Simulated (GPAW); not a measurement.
Reflectivity of TiB (F-43m) at normal incidence (GPAW, PBE, RPA, without spin-orbit coupling, line width 0.1 eV (Lorentzian), carrier damping 0.2 eV):

```csv
E (eV),R (%)
1.00,76.8
1.25,73.2
1.50,68.6
1.75,63.1
2.00,59.2
2.25,50.6
2.50,43.4
2.75,41.9
3.00,41.8
3.25,45.0
3.50,43.4
3.75,39.9
4.00,38.5
4.25,35.4
4.50,35.1
4.75,36.4
5.00,41.6
```

What colour would a polished face show in daylight?

Faintly orange: CIE x = 0.342, y = 0.346, luminous reflectivity 51 % under D65, from the mean over the axes.

Measured cost of this study's runs, whether or not they are used above (GPAW, PBE, TiB, 2 atoms, cutoff 400 eV), all on 1 thread of Intel Xeon Platinum 8375C at 2.90GHz (Ice Lake), shared host:

| run | k-mesh | local-field cutoff | wall time |
| --- | --- | --- | --- |
| SCF | 9×9×9 | – | 4.9 s |
| states at fixed density | 24×24×24 | – | 40 s |
| dielectric function | 24×24×24 | 50 eV | 11 s |
| states at fixed density | 16×16×16 | – | 15 s |

Each time is that of one step. Some steps read the files of earlier runs, which need not all be listed here.

[Logs are printed without paths, hosts, clocks, repeated set-up lines and the standing remarks that a program may print on its own settings, such as how far it seeks lower states.]
